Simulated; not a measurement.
# Collinear magnetic orders of TcCl3, part 2 of 2

Does TcCl3 prefer parallel or opposed moments?

Plane-wave spin-polarised DFT; first run at PBEsol with U = 2 eV on Tc d; each input names its own settings.

So far, largest site moment (μB): step 3 (order 2, typed as antiferro +−) 1.05; step 4 (run 3 (antiferro q=(1/2,1/2,0) +−+−)) 0.691.

### 5. Start 4: antiferro q=(0,1/2,1/2) +−+−

Level of this step: PBEsol with U = 2 eV on Tc d; plane-wave spin-polarised DFT, collinear, default PAW files, self-consistent single point.

The density is converged from the given moments; the state reached depends on that start.

The shells start from the occupation matrices of the lowest run so far, in the hope that the orders share one orbital state.

The cell is doubled to 16 atoms to hold this order.

This run holds the same structure in another cell (a 11.420 → 5.710 Å, b 5.986 → 11.420 Å, c 6.194 → 7.687 Å, α 108.7 → 52.6°, β 99.7 → 118.0°, γ 58.4 → 116.8°).

The input, input.yaml:

```yaml
crystal:
  lattice:
    - [2.993, -4.8625, 0.0]
    - [5.986, 9.725, 0.0]
    - [1.0084543721, 4.8625, 5.8674708905]
  atoms:
    - { symbol: Tc, position: [0.85292, 0.07354, 0.0], spin: 3.0 }
    - { symbol: Tc, position: [0.85292, 0.57354, 0.0], spin: -3.0 }
    - { symbol: Tc, position: [0.14708, 0.42646, 0.0], spin: 3.0 }
    - { symbol: Tc, position: [0.14708, 0.92646, 0.0], spin: -3.0 }
    - { symbol: Cl, position: [0.2495, 0.99355, 0.2624] }
    - { symbol: Cl, position: [0.2495, 0.49355, 0.2624] }
    - { symbol: Cl, position: [0.7505, 0.00645, 0.7376] }
    - { symbol: Cl, position: [0.7505, 0.50645, 0.7376] }
    - { symbol: Cl, position: [0.5718, 0.34265, 0.2247] }
    - { symbol: Cl, position: [0.5718, 0.84265, 0.2247] }
    - { symbol: Cl, position: [0.09, 0.82645, 0.7753] }
    - { symbol: Cl, position: [0.09, 0.32645, 0.7753] }
    - { symbol: Cl, position: [0.4282, 0.65735, 0.7753] }
    - { symbol: Cl, position: [0.4282, 0.15735, 0.7753] }
    - { symbol: Cl, position: [0.91, 0.17355, 0.2247] }
    - { symbol: Cl, position: [0.91, 0.67355, 0.2247] }
magnetization:
  spin_polarized: true
kpoints:
  mp_grid: { grid: [5, 3, 4] }
hamiltonian:
  xc: pbesol
  hubbard:
    occupation_matrices:
      a0_more:
        matrix:
          - [0.9193, 0.0562, 0.0, -0.0477, 0.0]
          - [0.0562, 0.5728, 0.0, -0.2431, 0.0]
          - [0.0, 0.0, 0.5952, 0.0, 0.2635]
          - [-0.0477, -0.2431, 0.0, 0.7021, 0.0]
          - [0.0, 0.0, 0.2635, 0.0, 0.7919]
      a0_less:
        matrix:
          - [0.2405, -0.0665, 0.0, 0.0565, 0.0]
          - [-0.0665, 0.3374, 0.0, 0.0214, 0.0]
          - [0.0, 0.0, 0.5511, 0.0, 0.2788]
          - [0.0565, 0.0214, 0.0, 0.2846, 0.0]
          - [0.0, 0.0, 0.2788, 0.0, 0.7805]
      a1_more:
        matrix:
          - [0.9193, 0.0562, 0.0, -0.0477, 0.0]
          - [0.0562, 0.5728, 0.0, -0.2431, 0.0]
          - [0.0, 0.0, 0.5952, 0.0, 0.2635]
          - [-0.0477, -0.2431, 0.0, 0.7021, 0.0]
          - [0.0, 0.0, 0.2635, 0.0, 0.7919]
      a1_less:
        matrix:
          - [0.2405, -0.0665, 0.0, 0.0565, 0.0]
          - [-0.0665, 0.3374, 0.0, 0.0214, 0.0]
          - [0.0, 0.0, 0.5511, 0.0, 0.2788]
          - [0.0565, 0.0214, 0.0, 0.2846, 0.0]
          - [0.0, 0.0, 0.2788, 0.0, 0.7805]
    sites:
      - { site: 0, l: d, u_eff: 2.0, starting_ns: [{ spin: up, occupation_matrix: a0_more }, { spin: down, occupation_matrix: a0_less }] }
      - { site: 1, l: d, u_eff: 2.0, starting_ns: [{ spin: up, occupation_matrix: a0_less }, { spin: down, occupation_matrix: a0_more }] }
      - { site: 2, l: d, u_eff: 2.0, starting_ns: [{ spin: up, occupation_matrix: a1_more }, { spin: down, occupation_matrix: a1_less }] }
      - { site: 3, l: d, u_eff: 2.0, starting_ns: [{ spin: up, occupation_matrix: a1_less }, { spin: down, occupation_matrix: a1_more }] }
    projectors: ortho-atomic
scf:
  occupations: { method: fermi_dirac, width: 0.1 }
  lower_state_search: "off"
checkpoint:
  write: ground.run
  compress: false
  write_wavefunctions: false
  write_every: 100000
```

Command:

```
> dft run input.yaml --threads 4 --pin off --max-ram 8192MiB --backend cpu --events-out ev --progress --plain --runs-dir out
```

Numbers of over 12 decimals in the logs are rounded to 6 here.

Output:

```text
[...]
Crystal: 16 atoms, lattice volume = 341.568 Å³
Basis set: ecut = 500 eV, 8651 PW (Γ)
Bands: 94, of which v1, the nominal top of the filled ones, is band 72 counted from 1 (71 counted from 0)
Symmetry: 2 space group operations
[...]
k-points: 31 of 60
[...]
Starting moments: Σ|m| = 12 μB on 4 of 16 sites
[...]
Free energy (F): -34083.752880 eV
[...]
Internal energy: -34083.739299 eV  (E = F + TS)
E sigma→0 (E₀):  -34083.746089 eV
Entropy (-TS):   -0.013580 eV (-0.849 meV/atom)
Fermi energy:    7.141101 eV
[...]
--- Specified on-site occupations, and those of the state reported ---
  electrons in the specified blocks: 23.1016 specified, 23.1008 found
[...]
Occupation matrices written to <dir>
[key lines of the parts left out:]
SCF converged after 19 iterations
Magnetization: 0.0000 μB (72.0000 up, 72.0000 down)
```

Wall time 68 s (4 threads of Arm Neoverse V1, shared host); peak memory 2.6 GiB.

The run ends antiferromagnetic, with moments up to 1.05 μB.

### 6. Ranking

Lowest of the starts tried; no proof of the ground state. Ranking, by row:

```
                 typed order        final state  order kept  energy over the lowest (meV an atom)  energy (meV a magnetic atom)  largest moment (μB)  net moment (μB a cell)  atoms
                antiferro +-  antiferromagnetic         yes                                     0                             0                 1.05                       0      8
antiferro q=(0,1/2,1/2) +-+-  antiferromagnetic         yes                                 0.162                         0.648                1.051                       0     16
antiferro q=(1/2,1/2,0) +-+-  antiferromagnetic         yes                                 25.56                         102.2                0.691                       0     16
```

### 7. Check by the couplings

Couplings from a run on the lowest state (constrained moments), the nearest shells, then any above a tenth of the largest J:

```csv
pair,distance (Å),mean J (meV),range within the shell (meV)
Tc–Tc,2.86,-70.7,0
Tc–Tc,3.60,0.0541,0
Tc–Tc,5.71,0.452,0
Tc–Tc,5.99,-0.329,0
Tc–Tc,6.19,-0.0751,0
Tc–Tc,6.28,0.00242,0
Tc–Tc,6.63,-0.191,0
Tc–Tc,6.82,-0.0495,0
```

With E = −Σ J e·e over ordered pairs, summed pair by pair out to 11.94 Å, the orders cost (meV a magnetic atom):

| typed order | self-consistent | from the couplings |
| --- | --- | --- |
| antiferro +- | 0.0 | 0.0 |
| antiferro q=(0,1/2,1/2) +-+- | 0.6 | 1.2 |
| antiferro q=(1/2,1/2,0) +-+- | 102.2 | 146.7 |

### 8. Results

| Item | Value |
| --- | --- |
| lowest state found | antiferromagnetic (typed antiferro +−) |
| largest site moment in that state | 1.05 μB |
| net moment a cell in that state | 0 μB |
| next state | antiferromagnetic, 0.648 meV a magnetic atom higher |

In words: Of the runs that finished, the antiferromagnetic state from the start «antiferro +−» lies lowest, with moments up to 1.05 μB, 0.65 meV a magnetic atom below the next, another antiferromagnetic state. The two lowest states lie so close that the mesh, the functional or spin–orbit coupling could swap them. A coupling run on the lowest state with moments reads a negative rotation (-0.070 meV a cell at q = (0.00, 0.00, -0.50) of its cell, a point of a coarse mesh), so another order, collinear or not, may lie lower; for orders in the ranking the self-consistent energies outweigh this reading. Some runs did not keep the orbital occupations they were started from; how far that moves their energies was not tested. The couplings rank the orders as the self-consistent runs do; the largest miss is 44.4 meV, on an order at 102 meV. Not in the ranking, since the run did not finish: «ferro ++». These are free energies at a smearing of 0.1 eV; extrapolated to zero width the step to the next state is 0.881 meV a magnetic atom.

To bear in mind: The k meshes of the cells are not all equivalent, which blurs small differences. Only 3 distinct collinear end states were compared; further patterns, canted and longer-period orders are not in the ranking. The cell is a database entry; whether it is the phase that this substance takes at low temperature was not checked, so the results belong to this structure alone. The self-consistent state leaves out spin–orbit coupling, though moments sit on 4d or 5d atoms.

[Logs and program files are shortened in this print: banners, set-up blocks, solver, clock and traceback lines can be left out without a mark of their own.]

[Logs are printed without paths, hosts, clocks, repeated set-up lines and the standing remarks that a program may print on its own settings, such as how far it seeks lower states.]

[Hosts, paths, dates, database ids (printed as entryN), source tags and the programs' standing remarks are cut or masked in the printed files.]

[Where a cell is said to come from a database of computed structures, the database is the Materials Project.]
